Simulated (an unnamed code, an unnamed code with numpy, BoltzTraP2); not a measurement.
# Band extrema and thermoelectric coefficients of GaN, part 3 of 3

Aim: where do the bands of GaN have their extrema, how heavy are electrons and holes, and what Seebeck coefficient follows?

unnamed code; DFT PBEsol, scalar-relativistic, plane waves, PAW.

So far, gap on the ground-state mesh (eV): step 2 (a first look on a coarse mesh) 1.91; step 3 (relaxing the atoms, k-mesh 12×12×6, smearing width 0.02 eV) 1.92; step 5 (k-mesh 12×12×6, smearing width 0.01 eV, other band count) 1.92.

The database entry behind the starting cell differs from later determinations by our own check (about 0.3 % short, ideal inner coordinate), so it need not match the best structure at ambient conditions.

## (7) The same bands in BoltzTraP2

A public code on the same bands checks the own sums.

This step: DFT PBEsol, scalar-relativistic, plane waves, PAW; rigid bands, constant relaxation time (BoltzTraP2 26.3.1).

Launch:

```console
$ btp2 -vv -n 4 interpolate -m 3 -e -0.11 -E 0.11 boltztrap.boltztrap
$ btp2 -vv -n 4 integrate interpolation.bt2 300:801:250
```

Numbers of over 12 decimals in the logs are rounded to 6 here.

The log of the run:

```text
[... loader messages cut ...]
INFO    │ successfully loaded a VASP calculation
INFO    │ Fermi energy: 0.391779
INFO    │ Number of independent second-order linear response tensors: 2
INFO    │ Nvalence (before BANDANA) = 36.0
INFO    │ BANDANA output
INFO    │ 13 0.109953 0.319929 True
INFO    │ 14 0.157702 0.336457 True
INFO    │ 15 0.198561 0.355520 True
INFO    │ 16 0.244643 0.356478 True
INFO    │ 17 0.251966 0.356478 True
INFO    │ 18 0.427078 0.595724 True
INFO    │ Nvalence (after BANDANA chops off low and high lying bands) = 10.0
INFO    │ there are 427 irreducible k points in the input
INFO    │ 1281 irreducible k points have been requested
INFO    │ 24 unique rotations
INFO    │ 30744 total k points in the sphere
INFO    │ 1553 irreducible k points have been generated
INFO    │ the interpolation took 0.506 s
INFO    │ about to save the results to <dir>
INFO    │ saving the results took 0.0573 s
INFO    │ successfully loaded a BT2 calculation
INFO    │ Fermi energy: 0.391779
INFO    │ sucessfully loaded interpolation.bt2
INFO    │ rebuilding the bands took 0.299 s
INFO    │ computing the DOS took 0.224 s
INFO    │ smoothing the DOS took 0.00061 s
INFO    │ Temperatures: [300. 550. 800.]
INFO    │ Fermi level from DFT: 0.391779
INFO    │ Refined Fermi level: 0.391736
INFO    │ Intrinsic chemical potential for each T: [0.39173598 0.39173598 0.39173598]
INFO    │ Chemical potentials: [0.13403886 0.13451344 0.13498802 0.13546261 0.13593719 0.13641177
INFO    │  ...
INFO    │ computing the FD moments took 0.271 s
INFO    │ trace output file: interpolation.trace
INFO    │ conductivity/seebeck output file: interpolation.condtens
INFO    │ Hall coefficient output file: interpolation.halltens
INFO    │ JSON output file: interpolation.btj
```

Elapsed: 5 s, on 4 threads of Arm Neoverse V2, shared host; peak memory 0.48 GiB; 5.6 s of CPU time.

Resolved: 1.6 or more steps of the interpolation mesh to the thermal or Fermi wavevector, and some 400 points in the thermal shell; interpolated between the rows of .condtens and .halltens to the stated doping; y agrees with x. Transport, by row:

```tsv
T (K)	doping (cm^-3, + holes)	mu - E_VBM (eV)	S x (uV/K)	S z (uV/K)	sigma/tau x (1/(Ω m s))	sigma/tau z (1/(Ω m s))	kappa_e/tau x (W/(m K s))	kappa_e/tau z (W/(m K s))	R_H xyz, B along z (cm³/C)	resolved by the mesh
300	-1.00e21	3.129	-9.7	0.5	6.48e19	6.60e19	4.06e14	4.91e14	-0.0057	no
300	-3.00e20	2.6	-9.3	-16.8	2.63e19	3.02e19	1.88e14	2.05e14	-0.0205	no
300	-1.00e20	2.302	-53.7	-54.8	1.01e19	1.35e19	8.84e13	7.73e13	-0.0675	no
300	-3.00e19	2.104	-36.1	-66.8	3.76e18	4.85e18	2.72e13	2.28e13	-0.217	no
300	-1.00e19	2.006	-110.3	-68.9	1.32e18	1.53e18	9.06e12	1.14e13	-0.667	no
300	-1.00e18	1.91	-278.5	-287.2	1.46e17	1.75e17	7.03e11	6.11e11	-6.35	no
300	1.00e18	0.1203	617.4	637	1.90e16	1.60e16	1.10e11	9.56e10	9.09	yes
300	1.00e19	0.0599	419.9	439.1	1.90e17	1.61e17	1.11e12	9.64e11	0.911	yes
300	3.00e19	0.0298	327	345.5	5.70e17	4.88e17	3.35e12	2.92e12	0.305	yes
300	1.00e20	-0.0073	229.1	245.6	1.89e18	1.68e18	1.14e13	1.00e13	0.0928	yes
300	3.00e20	-0.0514	150	159.6	5.61e18	5.32e18	3.57e13	3.21e13	0.0316	yes
300	1.00e21	-0.1312	81.7	84.3	1.89e19	1.84e19	1.26e14	1.31e14	0.00959	yes
550	-1.00e21	3.126	-18.3	-16.6	6.06e19	6.64e19	7.76e14	9.02e14	-0.00615	yes
550	-3.00e20	2.596	-25.5	-24.4	2.59e19	2.92e19	3.39e14	3.74e14	-0.0208	no
550	-1.00e20	2.293	-55.6	-56.7	1.09e19	1.23e19	1.40e14	1.45e14	-0.0623	no
550	-3.00e19	2.094	-97.9	-99.6	3.70e18	4.26e18	4.60e13	4.68e13	-0.215	no
550	-1.00e19	1.987	-166.9	-162.2	1.33e18	1.48e18	1.44e13	1.75e13	-0.639	no
550	-1.00e18	1.849	-351.4	-345.1	1.38e17	1.60e17	1.36e12	1.55e12	-6.42	no
550	1.00e18	0.2649	701.6	713.4	1.89e16	1.78e16	1.98e11	1.88e11	9.38	yes
550	1.00e19	0.1553	503.6	515.3	1.89e17	1.78e17	1.99e12	1.89e12	0.938	yes
550	3.00e19	0.102	409.7	421	5.67e17	5.35e17	5.99e12	5.70e12	0.313	yes
550	1.00e20	0.0407	308.2	318.6	1.89e18	1.80e18	2.01e13	1.93e13	0.0941	yes
550	3.00e20	-0.023	219.7	227.7	5.66e18	5.51e18	6.15e13	6.02e13	0.0315	yes
550	1.00e21	-0.1188	132.6	138.6	1.90e19	1.91e19	2.17e14	2.19e14	0.00952	yes
800	-1.00e21	3.12	-24.3	-24.3	5.96e19	6.64e19	1.14e15	1.29e15	-0.00626	yes
800	-3.00e20	2.59	-41	-39.8	2.56e19	2.86e19	4.81e14	5.33e14	-0.0209	yes
800	-1.00e20	2.282	-74.8	-75.4	1.07e19	1.19e19	1.89e14	2.08e14	-0.0625	no
800	-3.00e19	2.075	-136.2	-135	3.62e18	4.06e18	6.03e13	6.62e13	-0.213	no
800	-1.00e19	1.954	-212.2	-210.1	1.28e18	1.43e18	1.98e13	2.26e13	-0.64	no
800	-1.00e18	1.773	-401.7	-397.5	1.31e17	1.49e17	1.93e12	2.22e12	-6.42	no
800	1.00e18	0.4255	751.9	760.3	1.89e16	1.86e16	2.84e11	2.78e11	9.42	yes
800	1.00e19	0.2663	553.8	562.1	1.89e17	1.86e17	2.86e12	2.80e12	0.942	yes
800	3.00e19	0.1896	459.5	467.7	5.68e17	5.58e17	8.59e12	8.43e12	0.314	yes
800	1.00e20	0.1031	356.9	364.7	1.89e18	1.87e18	2.88e13	2.83e13	0.0943	yes
800	3.00e20	0.0178	265.5	272.3	5.68e18	5.67e18	8.75e13	8.68e13	0.0315	yes
800	1.00e21	-0.0979	171.8	176.4	1.90e19	1.94e19	3.04e14	3.05e14	0.00944	yes
```

Where its mesh resolves the carriers it lies within 2 µV/K of the own sums, in the mean over directions.

## (8) Transport again, with the gap or the interpolation changed

A gap that is too small overstates the minority carriers when hot, so the conduction bands are shifted up rigidly.

This step: DFT PBEsol, scalar-relativistic, plane waves, PAW (unnamed code with numpy post-processing).

Numbers from this step:

```yaml
gap_used: 3.4 eV
```

Mean of the diagonal. Seebeck coefficient against n-type doping:

```tsv
n-type doping (cm^-3)	300 K (μV/K)	600 K (μV/K)	900 K (μV/K)
1.0e17	-465	-559	-616
1.0e18	-271	-362	-418
3.0e18	-	-271	-326
1.0e19	-106	-178	-228
3.0e19	-57	-108	-149
1.0e20	-28.3	-56	-82.7
3.0e20	-15.6	-31.3	-46.9
1.0e21	-8.9	-	-
```

Mean of the diagonal. The Seebeck coefficient by p-type doping:

```tsv
p-type doping (cm^-3)	300 K (μV/K)	600 K (μV/K)	900 K (μV/K)
1.0e17	822	916	969
1.0e18	624	718	770
3.0e18	529	623	676
1.0e19	426	520	572
3.0e19	333	426	478
1.0e20	235	324	375
3.0e20	155	233	282
1.0e21	82.5	143	186
```

Settings: bands on 24×24×12 points, 2657 star functions (5 a point), sums on 135×135×72; conduction bands shifted by 1.48 eV, to a gap of 3.40 eV (a typed value near the measured gaps).

For p-type 1e18 cm⁻³ at 900 K the Seebeck coefficient goes from 770 to 770 µV/K.

## (9) Results

```json
{
  "gap": "1.921 eV, direct",
  "valence-band maximum": "Γ",
  "conduction-band minimum": "Γ",
  "electron masses (mₑ)": "0.159, 0.175, 0.175",
  "hole masses along [100], from the top branch down (mₑ)": "2.06, 0.171",
  "hole masses along [001], from the top branch down (mₑ)": "1.98, 1.98, 0.0997",
  "Seebeck coefficient at 300 K, n-type 1e19 cm⁻³ (x, y, z)": "-106, -106, -106 µV/K",
  "Seebeck coefficient at 300 K, p-type 1e19 cm⁻³ (x, y, z)": "421, 421, 436 µV/K"
}
```

GaN has a direct gap of 1.92 eV at this level, from Γ to Γ, with conductivity masses of 0.17 mₑ (from the curvature) for electrons and 1.6 mₑ (thermal average) for holes. The conduction valley is nearly isotropic. The valence top is 2-fold degenerate, so holes have several branches whose masses depend on direction. At 1e20 cm⁻³ and 300 K the power factor over τ is larger for holes, by a factor of 11; equal relaxation times are assumed, which favours heavy bands. BoltzTraP2 and the finer own interpolation differ by 0 µV/K in the median over 6 shared points, 1 at most. Between 1e17 and 1e18 cm⁻³ the Seebeck coefficient of holes falls by 198 µV/K, the (k/e) ln 10 = 198 µV/K a decade of a non-degenerate gas. Semilocal functionals usually give gaps that are too small, and light masses that are too light along with them. Spin–orbit coupling is left out, which can shift and split bands of the heavier elements. The cell is held at the given size, where this functional leaves a pressure of 1.0 GPa; gaps, masses and elastic constants belong to that cell. Heavy hole masses rest on level differences of a few meV, which the changing plane-wave count disturbs at this cutoff; they can be off by a quarter.

Calculation against experiment:

| quantity | measured | PBEsol |
| --- | --- | --- |
| band gap (direct gap) (eV) | 3.4 | 1.92 (-1.48 eV) |
| effective mass (band mass at the minimum) (m_e) | 0.2 | 0.17 (-15.0 %) |

Measured values from arxiv:cond-mat/0412304 (2004) and arxiv:cond-mat/0501724 (2005).

**Verdict.** The band gap is off by -1.48 eV: a clear miss. Local and semilocal functionals usually give gaps below the measured ones. An optical gap can lie under the band gap by the exciton's binding. Zero-point and thermal motion shift the measured gap. The effective mass is off by -15.0 %: fair agreement.

[Launcher and loader lines and one remark on files are left out of these logs.]

[Logs are printed without paths, hosts, clocks, repeated set-up lines and the standing remarks that a program may print on its own settings, such as how far it seeks lower states.]

[Hosts, paths, dates, database ids (printed as entryN), source tags and the programs' standing remarks are cut or masked in the printed files.]
